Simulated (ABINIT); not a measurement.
# Quasiparticle gap of GeS (Pnma) in ABINIT, part 2 of 3

Aim: the G0W0 gap of GeS (Pnma) on PBE, step by step.

ABINIT 10.8.3; PBE and many-body steps on it, plane waves. Known limits of the many-body steps: not at the basis limit; no spin-orbit coupling; coarse k mesh.

So far. Step 2 (Ground state): The gap is direct, at Γ.

### Step 3. Bands along the symmetry lines

Level of this step: DFT, PBE, plane waves, norm-conserving pseudopotentials (ABINIT).

The cheap functional maps the bands first; the places of the edges decide which points the dearer methods must see.

run.abi reads:

```
acell 3*1.0 Angstrom
rprim 
  10.481000000000 0.000000000000 0.000000000000
  0.000000000000 3.646000000000 0.000000000000
  0.000000000000 0.000000000000 4.299000000000
ntypat 2
znucl 32 16
natom 8
typat 1 1 1 1 2 2 2 2
xred 
  0.122100000000 0.250000000000 0.127700000000
  0.377900000000 0.750000000000 0.627700000000
  0.622100000000 0.250000000000 0.372300000000
  0.877900000000 0.750000000000 0.872300000000
  0.849500000000 0.250000000000 0.502300000000
  0.650500000000 0.750000000000 0.002300000000
  0.349500000000 0.250000000000 0.997700000000
  0.150500000000 0.750000000000 0.497700000000
pp_dirpath "pseudos"
pseudos "Ge.upf, S.upf"
ecut 56
iscf -2
irdden 1
kptopt 0
nkpt 40
kpt 
  0.00000000 0.00000000 0.00000000
  0.16666667 0.00000000 0.00000000
  0.33333333 0.00000000 0.00000000
  0.50000000 0.00000000 0.00000000
  0.50000000 0.16666667 0.00000000
  0.50000000 0.33333333 0.00000000
  0.50000000 0.50000000 0.00000000
  0.33333333 0.50000000 0.00000000
  0.16666667 0.50000000 0.00000000
  0.00000000 0.50000000 0.00000000
  0.00000000 0.33333333 0.00000000
  0.00000000 0.16666667 0.00000000
  0.00000000 0.00000000 0.00000000
  0.00000000 0.00000000 0.16666667
  0.00000000 0.00000000 0.33333333
  0.00000000 0.00000000 0.50000000
  0.16666667 0.00000000 0.50000000
  0.33333333 0.00000000 0.50000000
  0.50000000 0.00000000 0.50000000
  0.50000000 0.16666667 0.50000000
  0.50000000 0.33333333 0.50000000
  0.50000000 0.50000000 0.50000000
  0.33333333 0.50000000 0.50000000
  0.16666667 0.50000000 0.50000000
  0.00000000 0.50000000 0.50000000
  0.00000000 0.33333333 0.50000000
  0.00000000 0.16666667 0.50000000
  0.00000000 0.00000000 0.50000000
  0.50000000 0.00000000 0.00000000
  0.50000000 0.00000000 0.16666667
  0.50000000 0.00000000 0.33333333
  0.50000000 0.00000000 0.50000000
  0.00000000 0.50000000 0.00000000
  0.00000000 0.50000000 0.16666667
  0.00000000 0.50000000 0.33333333
  0.00000000 0.50000000 0.50000000
  0.50000000 0.50000000 0.00000000
  0.50000000 0.50000000 0.16666667
  0.50000000 0.50000000 0.33333333
  0.50000000 0.50000000 0.50000000
istwfk *1
nband 63
nbdbuf 2
tolwfr 1e-08
nstep 40
prtwf 0
prtvol 0
indata_prefix "in"
outdata_prefix "out"
tmpdata_prefix "tmp"
```

The run is started by

```sh
> OMP_NUM_THREADS=1 mpirun -n 8 abinit run.abi > log
```

Numbers of over 12 decimals in the logs are rounded to 6 here.

Log:

```text
.Version 10.8.3 of ABINIT. v10.8.2 released Aug 2026.

 Symmetries : space group Pn m a (# 62); Bravais oP (primitive ortho.)
[... echo of the input left out ...]
== DATASET  1 ==================================================================
-   mpi_nproc: 8, omp_nthreads: 1 (-1 if OMP is not activated)

--- !DatasetInfo
iteration_state: {dtset: 1, }
dimensions: {natom: 8, nkpt: 40, mband: 63, nsppol: 1, nspinor: 1, nspden: 1, mpw: 22250, }
cutoff_energies: {ecut:  56.0, pawecutdg:  -1.0, }
electrons: {nelect:   1.12000000E+02, charge:   0.00000000E+00, occopt:   1.00000000E+00, tsmear:   1.00000000E-02, }

 Real(R)+Recip(G) space primitive vectors, cartesian coordinates (Bohr,Bohr^-1):
 R(1)= 19.8062195  0.0000000  0.0000000  G(1)=  0.0504892  0.0000000  0.0000000
 R(2)=  0.0000000  6.8899415  0.0000000  G(2)=  0.0000000  0.1451391  0.0000000
 R(3)=  0.0000000  0.0000000  8.1239326  G(3)=  0.0000000  0.0000000  0.1230931
 Unit cell volume ucvol=  1.1086218E+03 bohr^3
 Angles (23,13,12)=  9.00000000E+01  9.00000000E+01  9.00000000E+01 degrees

 getcut: wavevector=  0.0000  0.0000  0.0000  ngfft= 135  48  60
         ecut(hartree)=     56.000   => boxcut(ratio)=   2.00837

--- Pseudopotential description ------------------------------------------------
- Ge Generated using ONCVPSP code by D. R. Hamann
- 32.00000  22.00000  171031                  znucl, zion, pspdat
12 -101130 2 -1 1560                          pspcod,pspxc,lmax,lloc,mmax
     nproj     2     2     2
  pspatm : epsatm=   22.66992952
         --- l  ekb(1:nproj) -->
             0    4.432229   -1.788817
             1   -6.573700   -1.731423
             2  -11.325254   -4.034754
 pspatm: atomic psp has been read  and splines computed

- S Generated using ONCVPSP code by D. R. Hamann
- 16.00000   6.00000  220131                  znucl, zion, pspdat
12 -101130 2 -1 1148                          pspcod,pspxc,lmax,lloc,mmax
     nproj     2     2     2
  pspatm : epsatm=    9.04179067
         --- l  ekb(1:nproj) -->
[...]
pspatm: atomic psp has been read  and splines computed

--------------------------------------------------------------------------------

================================================================================
 prteigrs : about to open file out_EIG
 Non-SCF case, kpt    1 (  0.00000  0.00000  0.00000), residuals and eigenvalues=
  3.61E-09  3.95E-09  2.68E-09  2.77E-09  5.10E-09  4.15E-09  2.03E-09  5.61E-09
  9.75E-09  3.84E-09  4.62E-09  5.92E-09  6.24E-09  5.79E-09  5.39E-09  2.25E-09
  3.50E-09  3.12E-09  8.19E-09  7.36E-09  4.46E-09  6.13E-09  4.28E-09  8.38E-09
[...]
4.00E-09  7.03E-09  3.94E-09  4.25E-09  8.65E-09  6.04E-09  1.74E-07
 -5.8106E+00 -5.8106E+00 -5.8106E+00 -5.8106E+00 -3.8685E+00 -3.8685E+00
 -3.8685E+00 -3.8685E+00 -3.8682E+00 -3.8682E+00 -3.8682E+00 -3.8682E+00
[...]
--- !ResultsGS
iteration_state: {dtset: 1, }
comment   : Summary of ground state results
lattice_vectors:
- [ 19.8062195,   0.0000000,   0.0000000, ]
- [  0.0000000,   6.8899415,   0.0000000, ]
- [  0.0000000,   0.0000000,   8.1239326, ]
lattice_lengths: [  19.80622,    6.88994,    8.12393, ]
lattice_angles: [ 90.000,  90.000,  90.000, ] # degrees, (23, 13, 12)
lattice_volume:   1.1086218E+03
convergence: {deltae:  0.000E+00, res2:  0.000E+00, residm:  9.994E-09, diffor:  0.000E+00, }
etotal    :  -1.16267184E+03
entropy   :   0.00000000E+00
fermie    :   1.99302832E-01
cartesian_stress_tensor: null
pressure_GPa: null
xred      :
- [  1.2210E-01,   2.5000E-01,   1.2770E-01, Ge]
- [  3.7790E-01,   7.5000E-01,   6.2770E-01, Ge]
- [  6.2210E-01,   2.5000E-01,   3.7230E-01, Ge]
- [  8.7790E-01,   7.5000E-01,   8.7230E-01, Ge]
- [  8.4950E-01,   2.5000E-01,   5.0230E-01,  S]
- [  6.5050E-01,   7.5000E-01,   2.3000E-03,  S]
- [  3.4950E-01,   2.5000E-01,   9.9770E-01,  S]
- [  1.5050E-01,   7.5000E-01,   4.9770E-01,  S]
cartesian_forces: null
force_length_stats: {min: null, max: null, mean: null, }

 Integrated electronic density in atomic spheres:
 ------------------------------------------------
 Atom  Sphere_radius  Integrated_density
[...]
================================================================================

 ----iterations are completed or convergence reached----

 Mean square residual over all n,k,spin=   53.474E-10; max=  99.935E-10
 reduced coordinates (array xred) for    8 atoms
[...]
0.349500000000      0.250000000000      0.997700000000
       0.150500000000      0.750000000000      0.497700000000

 cartesian coordinates (angstrom) at end:
    1      1.279730     0.911500     0.548982
    2      3.960770     2.734500     2.698482
    3      6.520230     0.911500     1.600518
[...]
7      3.663110     0.911500     4.289112
    8      1.577390     2.734500     2.139612
 length scales=  1.889726125908  1.889726125908  1.889726125908 bohr
              =  1.000000000000  1.000000000000  1.000000000000 angstroms
 prteigrs : about to open file out_EIG
 Eigenvalues (hartree) for nkpt=  40  k points:
 kpt#   1, nband= 63, wtk=  1.00000, kpt=  0.0000  0.0000  0.0000 (reduced coord)
[...]
kpt#   2, nband= 63, wtk=  1.00000, kpt=  0.1667  0.0000  0.0000 (reduced coord)
[...]
kpt#   3, nband= 63, wtk=  1.00000, kpt=  0.3333  0.0000  0.0000 (reduced coord)
[...]
kpt#  39, nband= 63, wtk=  1.00000, kpt=  0.5000  0.5000  0.3333 (reduced coord)
[...]
0.30833    0.30833    0.30833    0.30833    0.34690    0.34690    0.34690
 kpt#  40, nband= 63, wtk=  1.00000, kpt=  0.5000  0.5000  0.5000 (reduced coord)
[...]
-0.09510   -0.09510   -0.09510   -0.09510    0.02444    0.02444    0.02444    0.02444
   0.04652    0.04652    0.04652    0.04652    0.14655    0.14655    0.14655    0.14655
   0.30393    0.30393    0.30393    0.30393    0.37864    0.37864    0.37864

== END DATASET(S) ==============================================================
================================================================================

 -outvars: echo values of variables after computation  --------
            nband          63
             nkpt          40
          spgroup          62
 [... the other variables as echoed above ...]

 Calculation completed.
```

Elapsed: 3.8 min, on 8 MPI ranks of Arm Neoverse V2, shared host; peak memory 1.8 GiB.

Numbers from this step:

```
gap                        : 1.131 eV
k of the valence top       : 0, 0, 0
k of the conduction bottom : 0, 0, 0
least direct gap           : 1.131 eV
```

The gap is 1.131 eV, as in the run before at this level.

The electronic bands at the labelled points (eV, zero at the top of the highest filled band):

| point | band 53 | band 54 | band 55 | band 56 | band 57 | band 58 | band 59 | band 60 |
| --- | --- | --- | --- | --- | --- | --- | --- | --- |
| Γ | -1.66 | -0.85 | -0.84 | 0.00 | 1.13 | 2.58 | 2.79 | 3.06 |
| X | -1.90 | -1.90 | -0.36 | -0.36 | 2.42 | 2.42 | 2.63 | 2.63 |
| S | -1.48 | -1.48 | -1.48 | -1.48 | 1.84 | 1.84 | 1.84 | 1.84 |
| Y | -1.45 | -1.45 | -1.11 | -1.11 | 1.56 | 1.56 | 1.60 | 1.60 |
| Γ | -1.66 | -0.85 | -0.84 | 0.00 | 1.13 | 2.58 | 2.79 | 3.06 |
| Z | -0.95 | -0.95 | -0.18 | -0.18 | 1.74 | 1.74 | 2.61 | 2.61 |
| U | -0.73 | -0.73 | -0.21 | -0.21 | 1.72 | 1.72 | 2.47 | 2.47 |
| R | -1.44 | -1.44 | -1.44 | -1.44 | 2.85 | 2.85 | 2.85 | 2.85 |
| T | -2.17 | -2.17 | -1.38 | -1.38 | 3.16 | 3.16 | 3.33 | 3.33 |
| Z | -0.95 | -0.95 | -0.18 | -0.18 | 1.74 | 1.74 | 2.61 | 2.61 |
| jump to X | -1.90 | -1.90 | -0.36 | -0.36 | 2.42 | 2.42 | 2.63 | 2.63 |
| U | -0.73 | -0.73 | -0.21 | -0.21 | 1.72 | 1.72 | 2.47 | 2.47 |
| jump to Y | -1.45 | -1.45 | -1.11 | -1.11 | 1.56 | 1.56 | 1.60 | 1.60 |
| T | -2.17 | -2.17 | -1.38 | -1.38 | 3.16 | 3.16 | 3.33 | 3.33 |
| jump to S | -1.48 | -1.48 | -1.48 | -1.48 | 1.84 | 1.84 | 1.84 | 1.84 |
| R | -1.44 | -1.44 | -1.44 | -1.44 | 2.85 | 2.85 | 2.85 | 2.85 |

### Step 4. Empty states on the mesh, 1×4×4 mesh, 189 bands

The sums over transitions need many empty states on a uniform mesh; this step solves for them.

run.abi reads:

```
acell 3*1.0 Angstrom
rprim 
  10.481000000000 0.000000000000 0.000000000000
  0.000000000000 3.646000000000 0.000000000000
  0.000000000000 0.000000000000 4.299000000000
ntypat 2
znucl 32 16
natom 8
typat 1 1 1 1 2 2 2 2
xred 
  0.122100000000 0.250000000000 0.127700000000
  0.377900000000 0.750000000000 0.627700000000
  0.622100000000 0.250000000000 0.372300000000
  0.877900000000 0.750000000000 0.872300000000
  0.849500000000 0.250000000000 0.502300000000
  0.650500000000 0.750000000000 0.002300000000
  0.349500000000 0.250000000000 0.997700000000
  0.150500000000 0.750000000000 0.497700000000
pp_dirpath "pseudos"
pseudos "Ge.upf, S.upf"
ecut 56
ngkpt 1 4 4
nshiftk 1
shiftk 0 0 0
kptopt 1
chksymbreak 0
iscf -2
irdden 1
istwfk *1
nband 189
nbdbuf 16
tolwfr 1e-09
nstep 60
prtvol 0
indata_prefix "in"
outdata_prefix "out"
tmpdata_prefix "tmp"
```

Log:

```text
.Version 10.8.3 of ABINIT. v10.8.2 released Aug 2026.

 Symmetries : space group Pn m a (# 62); Bravais oP (primitive ortho.)
[... echo of the input left out ...]
== DATASET  1 ==================================================================
-   mpi_nproc: 8, omp_nthreads: 1 (-1 if OMP is not activated)
-    --> not optimal distribution: autoparal keyword recommended in input file <--

--- !DatasetInfo
iteration_state: {dtset: 1, }
dimensions: {natom: 8, nkpt: 9, mband: 189, nsppol: 1, nspinor: 1, nspden: 1, mpw: 22228, }
cutoff_energies: {ecut:  56.0, pawecutdg:  -1.0, }
electrons: {nelect:   1.12000000E+02, charge:   0.00000000E+00, occopt:   1.00000000E+00, tsmear:   1.00000000E-02, }

 Real(R)+Recip(G) space primitive vectors, cartesian coordinates (Bohr,Bohr^-1):
 R(1)= 19.8062195  0.0000000  0.0000000  G(1)=  0.0504892  0.0000000  0.0000000
 R(2)=  0.0000000  6.8899415  0.0000000  G(2)=  0.0000000  0.1451391  0.0000000
 R(3)=  0.0000000  0.0000000  8.1239326  G(3)=  0.0000000  0.0000000  0.1230931
 Unit cell volume ucvol=  1.1086218E+03 bohr^3
 Angles (23,13,12)=  9.00000000E+01  9.00000000E+01  9.00000000E+01 degrees

 getcut: wavevector=  0.0000  0.0000  0.0000  ngfft= 135  48  60
         ecut(hartree)=     56.000   => boxcut(ratio)=   2.00837

--- Pseudopotential description ------------------------------------------------
- Ge Generated using ONCVPSP code by D. R. Hamann
- 32.00000  22.00000  171031                  znucl, zion, pspdat
12 -101130 2 -1 1560                          pspcod,pspxc,lmax,lloc,mmax
     nproj     2     2     2
  pspatm : epsatm=   22.66992952
         --- l  ekb(1:nproj) -->
             0    4.432229   -1.788817
             1   -6.573700   -1.731423
             2  -11.325254   -4.034754
 pspatm: atomic psp has been read  and splines computed

- S Generated using ONCVPSP code by D. R. Hamann
- 16.00000   6.00000  220131                  znucl, zion, pspdat
12 -101130 2 -1 1148                          pspcod,pspxc,lmax,lloc,mmax
     nproj     2     2     2
  pspatm : epsatm=    9.04179067
         --- l  ekb(1:nproj) -->
[...]
pspatm: atomic psp has been read  and splines computed

--------------------------------------------------------------------------------

================================================================================
 prteigrs : about to open file out_EIG
 Non-SCF case, kpt    1 (  0.00000  0.00000  0.00000), residuals and eigenvalues=
  4.24E-10  4.17E-10  5.00E-10  4.78E-10  1.88E-10  1.52E-10  2.34E-10  1.91E-10
  1.74E-10  2.09E-10  1.73E-10  1.33E-10  1.85E-10  1.87E-10  1.96E-10  1.56E-10
  3.73E-10  5.95E-10  6.97E-10  4.99E-10  4.25E-10  3.10E-10  3.80E-10  7.21E-10
[...]
4.28E-06  6.60E-06  1.41E-05  1.51E-04  2.85E-04
 -5.8106E+00 -5.8106E+00 -5.8106E+00 -5.8106E+00 -3.8685E+00 -3.8685E+00
 -3.8685E+00 -3.8685E+00 -3.8682E+00 -3.8682E+00 -3.8682E+00 -3.8682E+00
 -3.8666E+00 -3.8666E+00 -3.8666E+00 -3.8666E+00 -6.9847E-01 -6.9836E-01
[...]
1.6796E+00  1.6816E+00  1.6835E+00  1.6884E+00  1.6955E+00  1.6997E+00
  1.7075E+00  1.7246E+00  1.7258E+00  1.7302E+00  1.7423E+00  1.7429E+00
[...]
prteigrs : prtvol=0 or 1, do not print more k-points.

--- !ResultsGS
iteration_state: {dtset: 1, }
comment   : Summary of ground state results
lattice_vectors:
- [ 19.8062195,   0.0000000,   0.0000000, ]
- [  0.0000000,   6.8899415,   0.0000000, ]
- [  0.0000000,   0.0000000,   8.1239326, ]
lattice_lengths: [  19.80622,    6.88994,    8.12393, ]
lattice_angles: [ 90.000,  90.000,  90.000, ] # degrees, (23, 13, 12)
lattice_volume:   1.1086218E+03
convergence: {deltae:  0.000E+00, res2:  0.000E+00, residm:  9.990E-10, diffor:  0.000E+00, }
etotal    :  -1.16267184E+03
entropy   :   0.00000000E+00
fermie    :   1.99302832E-01
cartesian_stress_tensor: null
pressure_GPa: null
xred      :
- [  1.2210E-01,   2.5000E-01,   1.2770E-01, Ge]
- [  3.7790E-01,   7.5000E-01,   6.2770E-01, Ge]
- [  6.2210E-01,   2.5000E-01,   3.7230E-01, Ge]
- [  8.7790E-01,   7.5000E-01,   8.7230E-01, Ge]
- [  8.4950E-01,   2.5000E-01,   5.0230E-01,  S]
- [  6.5050E-01,   7.5000E-01,   2.3000E-03,  S]
- [  3.4950E-01,   2.5000E-01,   9.9770E-01,  S]
- [  1.5050E-01,   7.5000E-01,   4.9770E-01,  S]
cartesian_forces: null
force_length_stats: {min: null, max: null, mean: null, }

 Integrated electronic density in atomic spheres:
 ------------------------------------------------
 Atom  Sphere_radius  Integrated_density
[...]
================================================================================

 ----iterations are completed or convergence reached----

 Mean square residual over all n,k,spin=   46.560E-11; max=  99.903E-11
 reduced coordinates (array xred) for    8 atoms
[...]
0.349500000000      0.250000000000      0.997700000000
       0.150500000000      0.750000000000      0.497700000000

 cartesian coordinates (angstrom) at end:
    1      1.279730     0.911500     0.548982
    2      3.960770     2.734500     2.698482
    3      6.520230     0.911500     1.600518
[...]
7      3.663110     0.911500     4.289112
    8      1.577390     2.734500     2.139612
 length scales=  1.889726125908  1.889726125908  1.889726125908 bohr
              =  1.000000000000  1.000000000000  1.000000000000 angstroms
 prteigrs : about to open file out_EIG
 Eigenvalues (hartree) for nkpt=   9  k points:
 kpt#   1, nband=189, wtk=  0.06250, kpt=  0.0000  0.0000  0.0000 (reduced coord)
[...]
1.59734    1.61474    1.61637    1.63248    1.67452    1.67895    1.67963    1.68157
   1.68345    1.68836    1.69546    1.69966    1.70747    1.72459    1.72581    1.73015
   1.74233    1.74291    1.74380    1.76178    1.78171
 prteigrs : prtvol=0 or 1, do not print more k-points.

== END DATASET(S) ==============================================================
================================================================================

 -outvars: echo values of variables after computation  --------
            nband         189
             nkpt           9
          spgroup          62
 [... the other variables as echoed above ...]

 Calculation completed.
```

It took 5.3 min on 8 MPI ranks; peak memory 1.6 GiB.

Numbers from this step:

```
gap                                                           : 1.131 eV
k of the valence top                                          : 0, 0, 0
k of the conduction bottom                                    : 0, 0, 0
least direct gap                                              : 1.131 eV
k points computed                                             : 9
lowest point of the top converged band, above the valence top : 37.97 eV
```

On this mesh the gap is 1.131 eV.

### Step 5. Screening, 1×4×4 mesh, 173 bands, screening to 103.4 eV

The RPA dielectric matrix is built and inverted for each q.

This step: RPA screening on PBE, plane waves, norm-conserving pseudopotentials.

Changes to run.abi since step 4:

```diff
@@ -26,10 +26,11 @@
 chksymbreak 0
-iscf -2
-irdden 1
 istwfk *1
-nband 189
-nbdbuf 16
-tolwfr 1e-09
-nstep 60
-prtvol 0
+occopt 1
+irdwfk 1
+optdriver 3
+nband 173
+ecuteps 3.8
+inclvkb 2
+awtr 1
+symchi 1
 indata_prefix "in"
@@ -37 +38,2 @@
 tmpdata_prefix "tmp"
+gwmem 10
```

Log:

```text
.Version 10.8.3 of ABINIT. v10.8.2 released Aug 2026.

 Symmetries : space group Pn m a (# 62); Bravais oP (primitive ortho.)
[... echo of the input left out ...]
== DATASET  1 ==================================================================
-   mpi_nproc: 8, omp_nthreads: 1 (-1 if OMP is not activated)

--- !DatasetInfo
iteration_state: {dtset: 1, }
dimensions: {natom: 8, nkpt: 9, mband: 173, nsppol: 1, nspinor: 1, nspden: 1, mpw: 22228, }
cutoff_energies: {ecut:  56.0, pawecutdg:  -1.0, }
electrons: {nelect:   1.12000000E+02, charge:   0.00000000E+00, occopt:   1.00000000E+00, tsmear:   1.00000000E-02, }

 SCREENING: Calculation of the susceptibility and dielectric matrices

 Based on a program developped by R.W. Godby, V. Olevano, G. Onida, and L. Reining.
 Incorporated in ABINIT by V. Olevano, G.-M. Rignanese, and M. Torrent.
.Using double precision arithmetic ; gwpc =  8

[... cell and pseudopotentials left out ...]
--------------------------------------------------------------------------------

 ==== K-mesh for the wavefunctions ====
 Number of points in the irreducible wedge :     9
[... list of points left out ...]
 Together with  8 symmetry operations and time-reversal symmetry
 yields    16 points in the full Brillouin Zone.

 ==== Q-mesh for the screening function ====
 Number of points in the irreducible wedge :     9
[... list of points left out ...]
 Together with  8 symmetry operations and time-reversal symmetry
 yields    16 points in the full Brillouin Zone.

 setmesh: FFT mesh size selected  =    90x   30x   36
          total number of points  =        97200

 vcoul_init : cutoff-mode = AUXILIARY_FUNCTION
 q-points for optical limit:   1
     1)      0.000010    0.000020    0.000030

- screening: taking advantage of time-reversal symmetry
- Maximum band index for partially occupied states nbvw = 56
- Remaining bands to be divided among processors   nbcw = 117
- Number of bands treated by each node ~14

 Number of electrons calculated from density =  112.0000; Expected =  112.0000
 average of density, n =  0.101026
 r_s =    1.3320
 omega_plasma =   30.6601 [eV]

 calculating chi0 at frequencies [eV] :
  1    0.000000E+00    0.000000E+00
  2    0.000000E+00    3.066005E+01

--------------------------------------------------------------------------------
  q-point number  1        q = ( 0.000000, 0.000000, 0.000000) [r.l.u.]
--------------------------------------------------------------------------------
[... chi0 elements left out ...]
 For q-point:  0.000010 0.000020 0.000030
  dielectric constant =  11.8303
  dielectric constant without local fields =  13.6712

  Average fulfillment of the sum rule on Im[epsilon] for q-point    1 :     32.27  [%]
[... wings left out ...]
  q-point number  2        q = ( 0.000000, 0.250000, 0.000000) [r.l.u.]
--------------------------------------------------------------------------------
[... chi0 elements left out ...]
  Average fulfillment of the sum rule on Im[epsilon] for q-point    2 :     33.61  [%]

 [... 7 further q-points ...]
```

The job ended after 6.5 min (8 MPI ranks; peak memory 4.1 GiB; 52 min of CPU time).

This step gave:

| Property | Result |
| --- | --- |
| ε∞ with local fields, on this mesh, along the program's q direction | 11.83 |
| the same without local fields | 13.67 |
| plasma frequency | 30.66 eV |
| plane waves in the screening matrix | 393 |

Local fields lower ε∞ by 13 %. On a Γ-centred mesh this coarse the value itself is usually too large, while a short band sum pulls it down.

(Part 2 of 3 ends here.)

[Paths, hosts, dates, memory and timing lines, banners, echoed tables and standing remarks are left out of the program output.]

[Logs are printed without paths, hosts, clocks, repeated set-up lines and the standing remarks that a program may print on its own settings, such as how far it seeks lower states.]

[Runs of the session that timed out or met a known fault of the program may be left out.]

[Hosts, paths, dates, database ids (printed as entryN), source tags and the programs' standing remarks are cut or masked in the printed files.]

[G0W0 gaps are taken among the corrected bands and points alone; a level outside them can change the order at an edge.]

[Where the unnamed code stands beside ABINIT at settings called matched, ABINIT's density can come from a denser mesh and the files from another edition; pairs whose starting gaps differed by over 0.03 eV were left out, so agreement reads better than it is.]
